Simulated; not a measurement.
# Angle-resolved view of four-layer GeS, part 3 of 3

Wanted: the bands by layer, the work function or ionisation potential, and valence spectra of four-layer GeS.

DFT, LDA, plane-wave PAW, default files, scalar-relativistic.

So far, gap on the k-mesh (eV): step 2 (the crystal that the slab is cut from) 0.491.

### Step 4. Bands by layer (continued)

Shapes are the site's partial DOS without matrix elements, which overweights lines from ligand s bands. Intensity against emission energy less the core level's binding energy, zero at the valence-band maximum; read off at these points; 7 of 10 lines; values in % of the unpolarised maximum:

| emission energy less the core level's binding energy (eV) | Ge K-beta valence | Ge K-beta valence, E along x | Ge K-beta valence, E along y | Ge K-beta valence, E along z | Ge L3-N1 | S K-beta | S K-beta, E along x |
| --- | --- | --- | --- | --- | --- | --- | --- |
| -26.0 | 0.812 | 0.762 | 0.754 | 0.919 | 0.270 | 0.149 | 0.141 |
| -25.0 | 0.946 | 0.886 | 0.874 | 1.08 | 0.311 | 0.263 | 0.234 |
| -24.0 | 1.06 | 0.994 | 0.982 | 1.21 | 0.353 | 0.235 | 0.212 |
| -23.0 | 1.19 | 1.11 | 1.10 | 1.35 | 0.404 | 0.182 | 0.173 |
| -22.0 | 1.37 | 1.28 | 1.28 | 1.56 | 0.474 | 0.186 | 0.180 |
| -21.0 | 1.63 | 1.52 | 1.52 | 1.86 | 0.567 | 0.205 | 0.199 |
| -20.0 | 2.00 | 1.86 | 1.86 | 2.29 | 0.696 | 0.232 | 0.225 |
| -19.0 | 2.55 | 2.35 | 2.36 | 2.93 | 0.885 | 0.269 | 0.260 |
| -18.0 | 3.41 | 3.12 | 3.14 | 3.96 | 1.19 | 0.320 | 0.306 |
| -17.0 | 4.91 | 4.45 | 4.51 | 5.78 | 1.75 | 0.393 | 0.373 |
| -16.0 | 7.97 | 7.13 | 7.27 | 9.52 | 3.10 | 0.524 | 0.484 |
| -15.0 | 15.0 | 13.2 | 13.6 | 18.1 | 8.33 | 0.906 | 0.784 |
| -14.0 | 26.9 | 24.1 | 24.8 | 31.8 | 17.1 | 1.94 | 1.65 |
| -13.0 | 34.7 | 31.4 | 31.6 | 41.3 | 16.3 | 2.27 | 1.94 |
| -12.0 | 26.4 | 23.8 | 23.4 | 32.0 | 9.49 | 1.66 | 1.42 |
| -11.0 | 15.6 | 14.5 | 13.9 | 18.4 | 8.80 | 1.92 | 1.72 |
| -10.0 | 13.1 | 12.6 | 11.6 | 15.1 | 19.2 | 4.01 | 3.33 |
| -9.0 | 16.0 | 16.0 | 14.0 | 18.0 | 65.2 | 14.4 | 12.2 |
| -8.0 | 21.0 | 22.1 | 20.0 | 20.9 | 99.9 | 22.3 | 20.4 |
| -7.0 | 28.7 | 31.2 | 30.0 | 24.8 | 62.8 | 17.6 | 15.9 |
| -6.0 | 49.4 | 54.1 | 53.2 | 40.8 | 29.3 | 23.1 | 23.7 |
| -5.0 | 77.5 | 81.5 | 81.4 | 69.6 | 18.3 | 39.7 | 40.6 |
| -4.0 | 97.1 | 98.9 | 100 | 92.1 | 15.5 | 64.5 | 68.2 |
| -3.7 | 99.4 | 99.9 | 101 | 96.9 | 16.5 | 70.9 | 75.5 |
| -3.5 | 100.0 | 99.3 | 101 | 99.7 | 17.4 | 74.7 | 79.3 |
| -3.0 | 98.3 | 94.1 | 95.2 | 106 | 20.2 | 82.4 | 85.3 |
| -2.5 | 93.3 | 85.6 | 85.9 | 108 | 25.0 | 95.5 | 94.8 |
| -2.0 | 85.6 | 75.4 | 75.1 | 106 | 30.2 | 98.7 | 98.6 |
| -1.0 | 64.9 | 52.7 | 52.8 | 89.3 | 45.0 | 71.0 | 72.3 |
| 0.0 | 34.9 | 27.6 | 27.4 | 49.8 | 16.9 | 20.4 | 21.7 |
| 1.0 | 16.9 | 14.0 | 13.9 | 22.9 | 4.55 | 5.28 | 5.44 |

Shapes are the site's partial DOS without matrix elements, which overweights lines from ligand s bands. Emission peaks, by row:

| line | energy (eV) | height (%) |
| --- | --- | --- |
| Ge K-beta valence | -12.96 | 34.8 |
| Ge K-beta valence | -3.456 | 100 |
| Ge K-beta valence, E along x | -12.96 | 31.41 |
| Ge K-beta valence, E along x | -3.706 | 99.98 |
| Ge K-beta valence, E along y | -13.01 | 31.59 |
| Ge K-beta valence, E along y | -3.706 | 101.5 |
| Ge K-beta valence, E along z | -12.86 | 41.49 |
| Ge K-beta valence, E along z | -2.456 | 108.3 |
| Ge L3-N1 | -13.71 | 17.55 |
| Ge L3-N1 | -8.006 | 100 |
| Ge L3-N1 | -0.8555 | 45.74 |
| S K-beta | -7.906 | 22.44 |
| S K-beta | -2.156 | 100 |
| S K-beta | -0.8555 | 72.29 |
| S K-beta, E along x | -7.956 | 20.47 |
| S K-beta, E along x | -2.106 | 99.2 |
| S K-beta, E along x | -0.9555 | 72.54 |
| S K-beta, E along y | -7.906 | 19.25 |
| S K-beta, E along y | -2.206 | 98.89 |
| S K-beta, E along y | -0.8555 | 73.58 |
| S K-beta, E along z | -7.806 | 27.68 |
| S K-beta, E along z | -2.106 | 102.5 |
| S K-beta, E along z | -0.8555 | 71.27 |
| S L2,3 | -12.61 | 100 |
| S L2,3 | -7.356 | 12.36 |
| S L2,3 | -6.006 | 6.694 |

Recipe: projected DOS times atomic cross section and asymmetry factor (unpolarised light, 54.7° from the beam), occupied states only, Fermi edge at 77 K, a Lorentzian width of 0.2 eV growing by 0.03 eV per eV of binding energy, and a resolution of 0.3 eV. Each atom is damped by exp[−depth/(λ cos θ)], θ = 60° from the normal, λ from the universal curve. Curves are cut 10 eV under the photon energy, above any shell that the free atom's threshold puts out of reach, or at the lower edge of the window: 11.2 eV at 21.2 eV, 26.6 eV at 150 eV, 26.6 eV at 1486.7 eV, 26.6 eV at 2984.3 eV and 26.6 eV at 5414.7 eV. Matrix elements of the solid and inelastic losses aren't modelled, nor non-dipole terms, which matter above 3 keV.

Share of each shell in the spectrum's area (%), by photon energy:

| shell | 21.2 eV | 150 eV | 1486.7 eV | 2984.3 eV | 5414.7 eV |
| --- | --- | --- | --- | --- | --- |
| Ge 4s | 0.1 | 0.8 | 5.8 | 14.2 | 27.2 |
| Ge 4p | 19.6 | 0.4 | 2.9 | 4.9 | 6.2 |
| Ge 3d | 0.0 | 92.4 | 79.3 | 62.0 | 41.3 |
| S 3s | 0.0 | 1.8 | 7.2 | 13.9 | 20.9 |
| S 3p | 80.3 | 4.7 | 4.8 | 4.9 | 4.3 |

Regions along c: top from 22.1 to 29.8 Å, middle from 13.3 to 20.7 Å.

States with weight above 0.08 nearest the zero at X of the zone, within the window kept, -7.5 to 2.7 eV (levels that the program groups as degenerate share a row):

| E (eV) | weight, total | weight, top | weight, middle |
| --- | --- | --- | --- |
| -1.05 | 2.00 | 0.23 | 1.14 |
| -0.91 | 2.00 | 0.50 | 0.62 |
| -0.69 | 2.00 | 0.68 | 0.60 |
| -0.50 | 2.00 | 0.58 | 0.64 |
| 1.11 | 2.00 | 0.31 | 0.96 |
| 1.33 | 2.00 | 0.24 | 1.11 |
| 1.51 | 2.00 | 0.68 | 0.50 |
| 1.59 | 2.00 | 0.66 | 0.45 |
| 1.89 | 2.00 | 0.74 | 0.45 |
| 1.92 | 2.00 | 0.66 | 0.47 |

States with weight above 0.08 nearest the zero at S of the zone, within the window kept, -7.5 to 2.7 eV (levels that the program groups as degenerate share a row):

| E (eV) | weight, total | weight, top | weight, middle |
| --- | --- | --- | --- |
| -5.97 | 2.00 | 0.50 | 0.80 |
| -5.96 | 2.00 | 0.54 | 0.73 |
| -4.32 | 2.00 | 0.35 | 0.92 |
| -4.31 | 2.00 | 0.27 | 1.00 |
| -3.97 | 2.00 | 0.65 | 0.53 |
| -3.92 | 2.00 | 0.74 | 0.40 |
| -2.27 | 2.00 | 0.64 | 0.50 |
| -2.23 | 2.00 | 0.57 | 0.60 |
| -1.93 | 2.00 | 0.36 | 0.90 |
| -1.92 | 2.00 | 0.43 | 0.82 |

The largest force component on a free atom is 0.090 eV/Å. The relaxation held a dispersion term that this run leaves out, so the two needn't agree; the term doesn't enter the levels.

### Step 5. Constant-energy maps

Analysers record intensity over the zone at fixed energy, so the same weights are taken on a square grid of wave vectors.

File input.yaml:

```yaml
crystal:
  lattice:
    - [3.86175071, 0.0, 0.0]
    - [0.0, 3.868237908, 0.0]
    - [0.0, 0.0, 34.0573463827]
  atoms:
    - { symbol: Ge, position: [0.75, 0.0, 0.7576579449] }
    - { symbol: S, position: [0.25, 0.5, 0.7555337305] }
    - { symbol: S, position: [0.75, 0.0, 0.6893704129] }
    - { symbol: Ge, position: [0.25, 0.5, 0.6869283669] }
    - { symbol: Ge, position: [0.75, 0.5, 0.61020876] }
    - { symbol: S, position: [0.25, 0.0, 0.606701395] }
    - { symbol: S, position: [0.75, 0.5, 0.5416201056] }
    - { symbol: Ge, position: [0.25, 0.0, 0.5381177317] }
    - { symbol: Ge, position: [0.75, 0.0, 0.4618822683] }
    - { symbol: S, position: [0.25, 0.5, 0.4583798944] }
    - { symbol: S, position: [0.75, 0.0, 0.393298605] }
    - { symbol: Ge, position: [0.25, 0.5, 0.38979124] }
    - { symbol: Ge, position: [0.75, 0.5, 0.3130716331] }
    - { symbol: S, position: [0.25, 0.0, 0.3106295871] }
    - { symbol: S, position: [0.75, 0.5, 0.2444662695] }
    - { symbol: Ge, position: [0.25, 0.0, 0.2423420551] }
kpoints:
  mp_grid: { grid: [8, 8, 1] }
scf:
  occupations: { method: fermi_dirac, width: 0.02 }
  n_extra_bands: 17
hamiltonian:
  xc: lda
  pseudopotentials: { kind: paw }
output:
  forces: true
  write_potential: true
  volumetric_format: []
  eigenstates:
    kpoints:
      - [0.3798517, 0.37881, 0.0]
      - [0.4315308, 0.37881, 0.0]
      - [0.4832098, 0.37881, 0.0]
      - [-0.4651112, 0.37881, 0.0]
      - [-0.4134322, 0.37881, 0.0]
      - [-0.3617532, 0.37881, 0.0]
      # [... 161 more points ...]
      - [-0.051679, 0.0, 0.0]
      - [0.0, 0.0, 0.0]
    e_range: [-3.0, 1.5]
    unfold:
      supercell_matrix: [[1, 0, 0], [0, 1, 0], [0, 0, 1]]
      layers:
        axis: 3
        edges: [0.124893, 0.351431, 0.39091, 0.60909, 0.648568, 0.875105]
```

The run is started by

```bash
$ dft run input.yaml --threads 4 --pin off --max-ram 14336MiB --backend cpu --events-out ev --progress --plain --runs-dir out
```

Numbers of over 12 decimals in the logs are rounded to 6 here.

The log of the run:

```text
[...]
Crystal: 16 atoms, lattice volume = 508.754 Å³
Basis set: ecut = 420 eV, 10049 PW (Γ)
Bands: 97, of which v1, the nominal top of the filled ones, is band 80 counted from 1 (79 counted from 0)
Symmetry: 8 space group operations
[...]
k-points: 25 of 64
[...]
SCF iter   1: F=—  HF=-40685.750864 eV  |F-HF|=—  |Δ(HF+E_count)|=         —  Δρ=4.44e-3  dr2=1.84e-1  ethr=1.77e-3  ⟨swp⟩=7.3  Hψ=9725  notcnv=0  defer=28
[...]
SCF iter   9: F=-40685.700867 eV  HF=-40685.700867 eV  |F-HF|=3.49e-10  |Δ(HF+E_count)|=   1.06e-7  Δρ=2.32e-6  dr2=2.46e-8  ethr=6.25e-11  ⟨swp⟩=16.2  Hψ=21595  notcnv=0
SCF 1 converged in 9 iterations: F = -40685.700867 eV  dr2 = 2.46e-8
[...]
SCF converged after 9 iterations
Free energy (F): -40685.700867 eV
[...]
Internal energy: -40685.700867 eV  (E = F + TS)
E sigma→0 (E₀):  -40685.700867 eV
Fermi energy:    3.521451 eV
[...]
--- Forces (eV/Å), atoms counted from 1 ---
  atom   1  Ge     0.00000000     0.00000000     0.04328185
  atom   2  S      0.00000000     0.00000000     0.09020491
  atom   3  S      0.00000000     0.00000000     0.04841861
  atom   4  Ge     0.00000000     0.00000000     0.04977033
  atom   5  Ge     0.00000000     0.00000000     0.00750970
  atom   6  S      0.00000000     0.00000000     0.00528462
  atom   7  S      0.00000000     0.00000000     0.00202806
  atom   8  Ge     0.00000000     0.00000000     0.00256724
  atom   9  Ge     0.00000000     0.00000000    -0.00256724
  atom  10  S      0.00000000     0.00000000    -0.00202806
  atom  11  S      0.00000000     0.00000000    -0.00528462
  atom  12  Ge     0.00000000     0.00000000    -0.00750970
  atom  13  Ge     0.00000000     0.00000000    -0.04977033
  atom  14  S      0.00000000     0.00000000    -0.04841861
  atom  15  S      0.00000000     0.00000000    -0.09020491
  atom  16  Ge     0.00000000     0.00000000    -0.04328185
  max |Σ_I F_I| component: 6.94e-18 eV/Å
--- Band table (eV; the first three rows and the last of 25) ---
  k-point 0: bands = [... 76 lower, 2.2684, 2.2923, 2.4139, 2.4249, 4.0953, 5.0463, 6.3270, 6.4202, ... 13 higher]
  k-point 1: bands = [... 76 lower, 2.2050, 2.3042, 2.3815, 2.3986, 4.1484, 5.1035, 6.0986, 6.2698, ... 13 higher]
  k-point 2: bands = [... 76 lower, 2.3763, 2.3897, 2.5254, 2.5366, 4.4441, 4.8463, 5.0994, 5.1131, ... 13 higher]
  k-point 24: bands = [... 76 lower, 1.1440, 1.1440, 1.1563, 1.1563, 6.3359, 6.3359, 6.3745, 6.3745, ... 13 higher]
```

The job ended after 2.3 min (4 threads of Intel Xeon at 2.70GHz, shared host; peak memory 3.9 GiB; 9.1 min of CPU time).

Numbers from this step:

```yaml
upper_vacuum_level_less_the_lowest_empty_level_kohn_sham_affinity: 3.935 eV
```

A(k, E = -0.30 eV), top over kx and ky. Zero: valence-band maximum; centre [0, 0, 0]; axes [1, 0, 0], [0, 1, 0].

Ten even steps from '_' (0.01 eV⁻¹) to '@' (3.27 eV⁻¹):
```
__________________..__++==++__..__________________
____________________..++**++..____________________
____________________..::..::..____________________
____________________..::--::..____________________
______________________++++++______________________
__________________..__++==++__..__________________
________________::..__++**++__..::________________
______________--::____......____::--______________
____________::::__________________::::____________
..________..__________________________..________..
____..______________________________________..____
**::....--**++::__________________::++**--....::**
--@@..--%%------__________________------%%--..@@--
**::....--**++::__________________::++**--....::**
____..______________________________________..____
..________..__________________________..________..
____________::::__________________::::____________
______________--::____......____::--______________
________________::..__++**++__..::________________
__________________..__++==++__..__________________
______________________++++++______________________
____________________..::--::..____________________
____________________..::..::..____________________
____________________..++**++..____________________
__________________..__++==++__..__________________
```
Columns: kx (Å⁻¹) from -1.01 to 1.01; rows upwards: ky (Å⁻¹) from -1.01 to 1.01.

A(k, E = -0.80 eV), top over kx and ky. Zero: valence-band maximum; centre [0, 0, 0]; axes [1, 0, 0], [0, 1, 0].

Ten even steps from '0' (0.03 eV⁻¹) to '9' (4.62 eV⁻¹):
```
0000000041610161400000000
0000000014361634100000000
0000000005357535000000000
0000000004355534000000000
0000000033430343300000000
0000000220710170220000000
0000003201810181023000000
2000033103611163013300002
1100321018543458101230011
2134211399643469931124312
7556597347433347437956557
1465211255422245521125641
0164000364322234630004610
1465211255422245521125641
7556597347433347437956557
2134211399643469931124312
1100321018543458101230011
2000033103611163013300002
0000003201810181023000000
0000000220710170220000000
0000000033430343300000000
0000000004355534000000000
0000000005357535000000000
0000000014361634100000000
0000000041610161400000000
```
Columns: kx (Å⁻¹) from -1.01 to 1.01; rows upwards: ky (Å⁻¹) from -1.01 to 1.01.

Levels are drawn here with a half width of 0.08 eV, so heights of A(k,E) don't compare between steps with other widths.

In the map at -0.30 eV the intensity peaks 0.92 Å⁻¹ from the map's centre (the map runs past the first zone), and 11 % of the points pass 30 % of that peak; the grid step of 0.08 Å⁻¹ is coarse against sharp contours.

### Step 6. Outcome

| Property | Result |
| --- | --- |
| ionisation potential | 4.83 eV |
| electron affinity (Kohn–Sham) | 4.07 eV |

What this shows: The valence top of four-layer GeS lies 4.83 eV below the vacuum and the lowest empty level 4.07 eV. The scalar-relativistic gap is 0.27 eV wider than in the crystal as given, the usual direction, since the bands that disperse along the stacking narrow in few sheets; relaxation of the sheet may add to it. At 21.2 eV the valence spectrum has its highest listed peaks within 10.8 eV at 0.8 eV (S 3p), 2.1 eV (S 3p) and 3.5 eV (S 3p). At 1486.7 eV the valence spectrum has its highest listed peaks within 13 eV at 0.8 eV (mixed, S 3p leading), 2.0 eV (S 3p), 3.5 eV (mixed, S 3p leading), 7.9 eV (Ge 4s) and 12.6 eV (S 3s), and the deeper Ge 3d line at 24.6 eV is higher still (without the spin–orbit splitting that a measurement shows). The shell named is the one with most of the intensity, cross sections included, not always the one with most states there. In the main run, from 1486.7 eV towards hard X-rays the Ge 4s share grows by 21 points, as its cross section falls more slowly with photon energy than those of the shells it gains on. The structure comes from a computed Materials Project entry, not from a measurement. The in-plane lattice is the parent's, not this functional's own, and band edges are sensitive to such strain. Where the k-mesh misses a band edge that the path finds, ionisation potential and affinity are moved to the path's edges (step: bands). Semilocal functionals put filled localised shells such as Ge 3d too near the top of the filled states. The affinity uses the Kohn–Sham gap, which is too small, so the true affinity is lower and the true ionisation potential usually higher.

[Logs are printed without paths, hosts, clocks, repeated set-up lines and the standing remarks that a program may print on its own settings, such as how far it seeks lower states.]

[Hosts, paths, dates, database ids (printed as entryN), source tags and the programs' standing remarks are cut or masked in the printed files.]

[Maps of the electrostatic potential energy from the program leave out the sawtooth potential of an applied field or a dipole correction, so their vacuum need not be flat; work functions include it.]
